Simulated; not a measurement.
# Collinear magnetic orders of NiI2

Aim: find out whether NiI2 carries moments, and which collinear order costs least.

Method: PBEsol with U = 6 eV on Ni d; plane-wave spin-polarised DFT, collinear, default PAW files, self-consistent single point.

The database entry behind the starting cell differs from later determinations by our own check (an axis about 0.9 % short against later determinations), so it need not match the best structure at ambient conditions.

### Step 1. Starting point

It takes space group R-3m (No. 166, trigonal). Conventional cell: a = 3.892 Å, b = 3.892 Å, c = 19.634 Å, α = 90.00°, β = 90.00°, γ = 120.00°. Nearest to Ni lie 6 I at 2.78 Å. Nearest to I lie 3 Ni at 2.78 Å. Farther neighbours and most contacts between anions are not listed.

Structure file:

```cif
data_structure
_symmetry_space_group_name_H-M 'R-3m:H'
_symmetry_Int_Tables_number 166
_cell_length_a 3.8920
_cell_length_b 3.8920
_cell_length_c 19.6340
_cell_angle_alpha 90.000
_cell_angle_beta 90.000
_cell_angle_gamma 120.000
_cell_volume 257.56
loop_
_atom_site_label
_atom_site_type_symbol
_atom_site_symmetry_multiplicity
_atom_site_Wyckoff_symbol
_atom_site_fract_x
_atom_site_fract_y
_atom_site_fract_z
_atom_site_occupancy
Ni1 Ni 3 a 0.00000 0.00000 0.00000 1
I1 I 6 c 0.00000 0.00000 0.25000 1
```

### Step 2. Order 1, typed as ferro +

The first start has every moment pointing the same way.

The input, input.yaml:

```yaml
crystal:
  lattice:
    - [1.946, 1.1235236238, 6.5446666667]
    - [-1.946, 1.1235236238, 6.5446666667]
    - [0.0, -2.2470472477, 6.5446666667]
  atoms:
    - { symbol: Ni, position: [0.0, 0.0, 0.0], spin: 2.0 }
    - { symbol: I, position: [0.25, 0.25, 0.25] }
    - { symbol: I, position: [0.75, 0.75, 0.75] }
magnetization:
  spin_polarized: true
kpoints:
  mp_grid: { grid: [10, 10, 10] }
hamiltonian:
  xc: pbesol
  hubbard: { sites: [{ species: Ni, l: d, u_eff: 6.0 }] }
scf:
  occupations: { method: fermi_dirac, width: 0.1 }
checkpoint:
  write: ground.run
  compress: false
  write_wavefunctions: false
  write_every: 100000
output:
  write_density: true
  write_potential: true
  elf: true
  volumetric_format: npy
```

Command:

```console
> dft run input.yaml --threads 4 --pin off --max-ram 8192MiB --backend cpu --events-out ev --progress --plain --runs-dir out
```

Numbers of over 12 decimals in the logs are rounded to 6 here.

Log:

```text
basis.fft_grid_basis auto: the FFT boxes are laid along the combinations [[1, -1, 0], [0, 1, 0], [0, -1, 1]] of the cell's own vectors, 3.892, 6.920 and 3.892 Å long. The dense box has 27×48×27 points. Along the cell's own vectors, as sized, it would have 48×48×48, 3.16 times as many. Of the 12 symmetry operations that the crystal satisfies within crystal.symmetry.tolerance (time reversal apart; of a slab, those that [...]
Ni: projections on atomic orbitals take those of the free atom [Ne] 3s2 3p6 3d8 4s2, of charge +0.00 (hamiltonian.pseudopotentials.projection_atoms); the dataset's partial waves leave at most 1.6e-6 of an orbital's norm unspanned inside its sphere
I: projections on atomic orbitals take those of the free atom [Kr] 4d10 5s2 5p5, of charge +0.00 (hamiltonian.pseudopotentials.projection_atoms); the dataset's partial waves leave at most 9.4e-6 of an orbital's norm unspanned inside its sphere
Engine: dft, aarch64-unknown-linux-gnu
Pseudopotentials: kind: paw
Pseudopotential: Ni, paw, valence charge 18, recommended cutoff 420 eV (normal), Ni.paw
Pseudopotential: I, paw, valence charge 17, recommended cutoff 420 eV (normal), I.paw
Functional definition: PBEsol
  exchange = pbesol_x
  correlation = pbesol_c
Crystal: 3 atoms, lattice volume = 85.855 Å³
Basis set: ecut = 420 eV, 1713 PW (Γ), FFT grids on a1−a2, a2, −a2+a3
Bands: 33, of which v1, the nominal top of the filled ones, is band 26 counted from 1 (25 counted from 0)
Symmetry: 12 space group operations
Space group: R-3m (ITA 166), of the structure as read, at distance tolerance 4.4e-5 Å
Magnetic group: BNS 166.97 (UNI 1327), of the structure as read, at distance tolerance 4.4e-5 Å
k-points: 116 of 1000
Non-local potential: Ni, projectors of the file, l = 0: 3, l = 1: 2, l = 2: 3, l = 3: 1
Non-local potential: I, projectors of the file, l = 0: 2, l = 1: 2, l = 2: 2, l = 3: 2
PAW form: soft (Blöchl's): semilocal exchange-correlation on the pseudo side does not see the compensation charge
PAW frozen core: Ni, regenerated for the run's functional, and the local potential with it (the file was generated under x = pbe(κ = 0.804, μ = 0.219515), c = pbe(β = 0.066725))
PAW frozen core: I, regenerated for the run's functional, and the local potential with it (the file was generated under x = pbe(κ = 0.804, μ = 0.219515), c = pbe(β = 0.066725))
PAW one-centre angular grid: Ni, 590 points (default); XC on 64 Gauss nodes
PAW one-centre angular grid: I, 590 points (default); XC on 64 Gauss nodes
Initial density: superposition of atomic densities (chi_scale 0.1, normalization cell, long waves kept (reshape's long-wave potential 0.11 eV rms))
Starting moments: Σ|m| = 2 μB on 1 of 3 sites
Initial wavefunctions: pseudopotential atomic-orbital guess
Functional: x = pbesol(κ = 0.804, μ = 0.123457), c = pbesol(β = 0.046)
SCF iter   1: F=—  HF=-20674.044151 eV  |F-HF|=—  |Δ(HF+E_count)|=         —  Δρ=2.03e-1 (↑2.69e-2 ↓2.03e-1)  dr2=4.84e1  dr2_m=6.68e0  M=0.273 μB ∫|m|=0.300 μB  β_m=0.30  ethr=3.10e-3  ⟨swp⟩=7.8  Hψ=34886  notcnv=0
preconditioner: auto → Kerker (q_TF=auto, 2.510 Å⁻¹)  [metal: Δε(μ)=0.002 eV  Ē_g=11.734 eV  σ=0.100 eV  W_gap=0.01  n_scr=28 (ndim 8)  ℏωp=19.6 eV  f_vac=0.045  D(μ)=3.33/eV (n_scr^D=28)]
spin=Collinear: Kerker preconditioning applied to the charge; magnetization (m = ρ↑ − ρ↓) channel mixes plain (no charge-response kernel on spin).
SCF iter   2: F=—  HF=-20668.430526 eV  |F-HF|=—  |Δ(HF+E_count)|=    5.61e0  Δρ=5.70e-2 (↑3.55e-2 ↓5.70e-2)  dr2=7.57e0  dr2_m=1.28e0  M=0.953 μB ∫|m|=1.002 μB  β_m=0.30  ethr=3.10e-3  ⟨swp⟩=3.3  Hψ=20220  notcnv=0  defer=278
SCF iter   3: F=—  HF=-20667.566419 eV  |F-HF|=—  |Δ(HF+E_count)|=   8.64e-1  Δρ=2.58e-2 (↑2.39e-2 ↓2.58e-2)  dr2=2.59e0  dr2_m=2.76e-1  M=1.276 μB ∫|m|=1.316 μB  β_m=0.30  ethr=3.10e-3  ⟨swp⟩=3.2  Hψ=11181  notcnv=0  defer=283
SCF iter   4: F=—  HF=-20667.216334 eV  |F-HF|=—  |Δ(HF+E_count)|=   3.50e-1  Δρ=2.34e-2 (↑8.03e-3 ↓2.34e-2)  dr2=3.65e-1  dr2_m=1.48e-1  M=1.748 μB ∫|m|=1.775 μB  β_m=1.00  ethr=3.10e-3  ⟨swp⟩=3.1  Hψ=16902  notcnv=0  defer=285
SCF iter   5: F=—  HF=-20667.538946 eV  |F-HF|=—  |Δ(HF+E_count)|=   3.23e-1  Δρ=1.94e-2 (↑4.42e-3 ↓1.94e-2)  dr2=3.95e-1  dr2_m=6.43e-2  M=1.934 μB ∫|m|=1.981 μB  β_m=1.00  ethr=7.02e-4  ⟨swp⟩=2.3  Hψ=11123  notcnv=0  defer=291
SCF iter   6: F=—  HF=-20667.946346 eV  |F-HF|=—  |Δ(HF+E_count)|=   4.07e-1  Δρ=6.39e-2 (↑1.34e-2 ↓6.39e-2)  dr2=4.78e0  dr2_m=5.27e-1  M=1.559 μB ∫|m|=1.616 μB  β_m=0.30  ethr=7.02e-4  ⟨swp⟩=4.3  Hψ=15855  notcnv=0  defer=286
SCF iter   7: F=—  HF=-20667.713091 eV  |F-HF|=—  |Δ(HF+E_count)|=   2.33e-1  Δρ=1.91e-2 (↑5.57e-3 ↓1.91e-2)  dr2=2.89e-1  dr2_m=1.07e-1  M=1.970 μB ∫|m|=2.019 μB  β_m=1.00  ethr=7.02e-4  ⟨swp⟩=3.3  Hψ=14151  notcnv=0  defer=293
SCF iter   8: F=—  HF=-20667.828812 eV  |F-HF|=—  |Δ(HF+E_count)|=   1.16e-1  Δρ=3.78e-3 (↑2.76e-3 ↓3.78e-3)  dr2=5.05e-2  dr2_m=2.71e-4  M=1.975 μB ∫|m|=2.019 μB  β_m=1.00  ethr=5.56e-4  ⟨swp⟩=2.2  Hψ=11772  notcnv=0  defer=292
SCF iter   9: F=—  HF=-20667.962616 eV  |F-HF|=—  |Δ(HF+E_count)|=   1.34e-1  Δρ=7.83e-3 (↑2.08e-3 ↓7.83e-3)  dr2=9.10e-2  dr2_m=6.99e-3  M=1.987 μB ∫|m|=2.032 μB  β_m=1.00  ethr=9.72e-5  ⟨swp⟩=1.8  Hψ=8873  notcnv=0  defer=289
SCF iter  10: F=—  HF=-20668.045492 eV  |F-HF|=—  |Δ(HF+E_count)|=   8.29e-2  Δρ=1.15e-2 (↑4.49e-3 ↓1.15e-2)  dr2=2.16e-1  dr2_m=9.84e-3  M=1.995 μB ∫|m|=2.039 μB  β_m=1.00  ethr=9.72e-5  ⟨swp⟩=1.0  Hψ=8398  notcnv=0  defer=289
[...]
spin-set hold released at iteration 12 (site moments contracting): the magnetisation degrees of freedom join the quasi-Newton model from the next iteration; the mixer history was flushed
[...]
SCF iter  17: F=—  HF=-20668.167320 eV  |F-HF|=—  |Δ(HF+E_count)|=   8.61e-5  Δρ=3.92e-4 (↑2.27e-4 ↓3.92e-4)  dr2=1.88e-4  dr2_m=8.86e-6  M=1.998 μB ∫|m|=2.038 μB  β_m=0.90  ethr=4.64e-6  ⟨swp⟩=2.0  Hψ=11202  notcnv=0  defer=278
SCF iter  18: F=—  HF=-20668.167301 eV  |F-HF|=—  |Δ(HF+E_count)|=   1.95e-5  Δρ=1.81e-4 (↑3.55e-5 ↓1.81e-4)  dr2=5.31e-5  dr2_m=5.00e-6  M=1.998 μB ∫|m|=2.039 μB  β_m=0.95  ethr=3.62e-7  ⟨swp⟩=2.0  Hψ=13371  notcnv=0  defer=278
SCF iter  19: F=—  HF=-20668.167304 eV  |F-HF|=—  |Δ(HF+E_count)|=   2.84e-6  Δρ=3.18e-5 (↑1.64e-5 ↓3.18e-5)  dr2=1.81e-6  dr2_m=1.53e-7  M=1.998 μB ∫|m|=2.039 μB  β_m=0.88  ethr=1.02e-7  ⟨swp⟩=2.0  Hψ=8794  notcnv=0  defer=278
SCF iter  20: F=—  HF=-20668.167304 eV  |F-HF|=—  |Δ(HF+E_count)|=   8.17e-7  Δρ=3.59e-5 (↑9.70e-6 ↓3.59e-5)  dr2=1.62e-6  dr2_m=1.49e-7  M=1.998 μB ∫|m|=2.039 μB  β_m=0.94  ethr=3.48e-9  ⟨swp⟩=2.0  Hψ=12746  notcnv=0  defer=278
SCF iter  21: F=-20668.167304 eV  HF=-20668.167304 eV  |F-HF|=2.04e-8  |Δ(HF+E_count)|=   3.17e-8  Δρ=6.07e-6 (↑2.36e-6 ↓6.07e-6)  dr2=3.84e-8  dr2_m=5.96e-9  M=1.998 μB ∫|m|=2.039 μB  ethr=1.92e-10  ⟨swp⟩=10.2  Hψ=35181  notcnv=0
SCF 1 converged in 21 iterations: F = -20668.167304 eV  dr2 = 3.84e-8
  greatest PAW one-centre occupation: 1.002 electrons in one spin orbital (limit 2), on the Ni atom at site 0 (counted from 0), in its partial waves of l = 1
Symmetry: 6 space group operations
k-points: 172 of 1000
Initial density: read from a saved state, or passed on in memory by an earlier SCF of this step, an earlier step, the calling program or the single point that the run made first
Starting moments: Σ|m| = 2 μB on 1 of 3 sites; this step starts from the density that it was given
Initial wavefunctions: those read from a saved state, or passed on in memory by an earlier step or the calling program
iter 1 solved again at ethr=7.45e-11 eV; its pass at ethr=1.92e-6 eV (dr2=3.87e-8 eV) is discarded
SCF iter   1: F=—  HF=-20668.167304 eV  |F-HF|=—  |Δ(HF+E_count)|=         —  Δρ=6.09e-6 (↑2.36e-6 ↓6.09e-6)  dr2=3.88e-8  dr2_m=5.99e-9  M=1.998 μB ∫|m|=2.039 μB  ethr=7.45e-11  ⟨swp⟩=1.0  Hψ=56707  notcnv=0
preconditioner: auto → Resta (q_TF=auto, 2.510 Å⁻¹)  ε∞=4.3  [insulator: Δε(μ)=0.906 eV  Ē_g=10.830 eV  σ=0.100 eV  W_gap=0.98  n_scr=28 (ndim 8)  ℏωp=19.6 eV  f_vac=0.058  D(μ)=0.02/eV (n_scr^D=0)  ε∞_Penn≈4.3]
spin=Collinear: Resta preconditioning applied to the charge; magnetization (m = ρ↑ − ρ↓) channel mixes plain (no charge-response kernel on spin).
SCF iter   2: F=—  HF=-20668.165392 eV  |F-HF|=—  |Δ(HF+E_count)|=   1.91e-3  Δρ=3.28e-3 (↑8.89e-4 ↓3.28e-3)  dr2=1.56e-2  dr2_m=1.18e-3  M=1.997 μB ∫|m|=2.037 μB  ethr=1.92e-6  ⟨swp⟩=1.3  Hψ=50708  notcnv=0
SCF iter   3: F=—  HF=-20668.167330 eV  |F-HF|=—  |Δ(HF+E_count)|=   1.94e-3  Δρ=5.84e-4 (↑1.18e-4 ↓5.84e-4)  dr2=3.31e-4  dr2_m=5.77e-5  M=1.998 μB ∫|m|=2.039 μB  ethr=1.92e-6  ⟨swp⟩=1.1  Hψ=27623  notcnv=0
SCF iter   4: F=—  HF=-20668.167298 eV  |F-HF|=—  |Δ(HF+E_count)|=   3.25e-5  Δρ=8.44e-5 (↑3.93e-5 ↓8.44e-5)  dr2=8.53e-6  dr2_m=5.58e-7  M=1.998 μB ∫|m|=2.039 μB  ethr=9.77e-7  ⟨swp⟩=1.0  Hψ=24080  notcnv=0
an SCF along what the orbitals of the run's state read of its open shells (or to have them read: on a GPU, or by another smearing), with 6 of the crystal's symmetry operations given up (172 k-points in place of 116), reached no lower state that the run goes on to. This is no proof of a minimum
SCF converged after 21 iterations
Magnetization: 1.9979 μB (26.9990 up, 25.0010 down)
Absolute magnetization: 2.0382 μB (∫|ρ↑−ρ↓|, with the PAW one-centre terms)
Spin contamination: 0.0039 ħ² per cell (⟨S²⟩ above its minimum at these occupations)
Per-site moments (μB) at R_I (Å): [(1.505483, 1.146591), (0.157198, 1.146591), (0.157198, 1.146591)]
Free energy (F): -20668.167304 eV
Harris-Foulkes:  -20668.167304 eV  (|F-HF|=2.04e-8)
Internal energy: -20668.165734 eV  (E = F + TS)
E sigma→0 (E₀):  -20668.166519 eV
Entropy (-TS):   -0.001570 eV (-0.523 meV/atom)
Fermi energy:    8.528607 eV
--- Per-component energies (eV) ---
  E_band       = -1180.519835
  E_kinetic    = 654.850591
  E_local      = -9007.024895  (includes V_loc(G=0)·N_el)
  E_nonlocal   = 465.787077
  E_hartree    = 4226.656398
  E_xc         = -335.487649
  E_vxc        = -361.782730  (∫ρ·V_xc dr)
  E_hubbard    = 1.267502  (on-site DFT+U / exact-exchange correction)
  E_vhub       = -22.961569  (the Hubbard potential's part of the band-sum identity)
  E_paw        = -11071.562782  (= ΣΔE_a)
  E_vpaw       = -1362.703451  (= ΣTr[D̂ρ^β])
  E_aug_tail   = 0.000519  (compensation charges beyond the density's cutoff)
  E_ewald      = -5603.674067
  E_core_change = 1.021573  (= ΣΔE_core)
  E_smearing   = -0.001570  (= −TS)
  E_closure    = 0.000000  (closes the sum)
  Σ components = -20668.167304   (vs F -20668.167304, Δ=0.00e0)
--- Band table (eV; the first three rows and the last of 232) ---
  k-point 0 ↑: bands = [... 22 lower, 7.6307, 7.8019, 7.8019, 7.9087, 7.9087, 11.6193, 12.7169, 14.5726, ... 3 higher]
  k-point 1 ↑: bands = [... 22 lower, 7.1016, 7.3812, 7.6063, 7.6995, 7.8780, 12.1257, 13.2188, 14.1603, ... 3 higher]
  k-point 2 ↑: bands = [... 22 lower, 5.9246, 6.3845, 7.2147, 7.5707, 7.7246, 12.4070, 13.5458, 14.7853, ... 3 higher]
  k-point 115 ↓: bands = [... 22 lower, 6.7924, 7.7687, 7.7687, 9.7495, 9.7495, 13.1124, 13.2730, 15.0048, ... 3 higher]
Occupation matrices written to <dir>
```

The job ended after 63 s (4 threads of Arm Neoverse V1, shared host; peak memory 2.4 GiB; 4.1 min of CPU time).

In the SCF lines HF is the Harris–Foulkes energy and dr2 the Hartree energy of the density residual, in eV; the loop may stop once dr2 is under the threshold and the program's other checks hold. Hψ counts applications of the Hamiltonian.

Site moment by atom:

| atom | site moment (μB) |
| --- | --- |
| Ni1 | 1.51 |
| I2 | 0.16 |
| I3 | 0.16 |

The run ends ferromagnetic, with moments up to 1.51 μB.

Spin density in the ac plane of the conventional cell at fractional y = 0.000, with atoms of Ni and I within 0.2 Å of it.

Ten even steps from '_' (0.0 e/Å³) to '@' (2.4 e/Å³), each cell a mean:
```
++::____________________..==
____________________________
____________________________
____________________________
____________________________
____________________________
____________________________
____________________________
____________________________
____________________________
____________________________
____________________________
____________________________
____________________________
____________________________
____________________________
____________________________
____________________________
____________________________
____________________________
____________________________
____________________________
____________________________
@@==____________________..##
```
Columns run along a (3.9 Å), rows up along c (19.6 Å), edges of the conventional cell, whose origin can differ from the input's. Atoms in or near the plane, at fractional coordinates: Ni at (0.00, 0.00), I at (0.00, 0.25), I at (0.00, 0.75).

Valence density in the ac plane of the conventional cell at fractional y = 0.000, with atoms of Ni and I within 0.2 Å of it. It is the smooth field of the valence electrons, not physical close to the nuclei.

Ten steps, logarithmic in the rise over the least value, from '0' (0 e/Å³) to '9' (26 e/Å³), each cell a mean:
```
87411000001258
10011111111000
00001111110000
00000000000000
22110000000112
87521000012367
76421100012357
11110011001111
00000111110000
00001122111000
00000111110000
00000000000000
00000000000000
00001111110000
00001112110000
00000111100000
22111000001112
87521100012367
76421000011357
11100000000011
00000000000000
00001111110000
11111111111111
98521000001369
```
Columns run along a (3.9 Å), rows up along c (19.6 Å), edges of the conventional cell, whose origin can differ from the input's. Atoms in or near the plane, at fractional coordinates: Ni at (0.00, 0.00), I at (0.00, 0.25), I at (0.00, 0.75).

ELF in the ac plane of the conventional cell at fractional y = 0.000, with atoms of Ni and I within 0.2 Å of it. It is the smooth field of the valence electrons, not physical close to the nuclei.

Ten even steps from '0' (0.01) to '9' (0.71), each cell a mean:
```
54223444432235
11257999997321
00247999996310
21112345421112
99985200136899
55799621489865
56798621379875
66653211224566
00123444432110
00258999986310
00158999986310
00012333321000
00023455542100
00258999997310
00147899986310
11112333322111
77764211235777
45799621489864
56899621389976
98863100024789
10013566642100
00258999997410
22247899886322
75322333332246
```
Columns run along a (3.9 Å), rows up along c (19.6 Å), edges of the conventional cell, whose origin can differ from the input's. Atoms in or near the plane, at fractional coordinates: Ni at (0.00, 0.00), I at (0.00, 0.25), I at (0.00, 0.75).

(Part 1 of 2 ends here.)

[Logs and program files are shortened in this print: banners, set-up blocks, solver, clock and traceback lines can be left out without a mark of their own.]

[Logs are printed without paths, hosts, clocks, repeated set-up lines and the standing remarks that a program may print on its own settings, such as how far it seeks lower states.]

[Hosts, paths, dates, database ids (printed as entryN), source tags and the programs' standing remarks are cut or masked in the printed files.]

[Where a cell is said to come from a database of computed structures, the database is the Materials Project.]
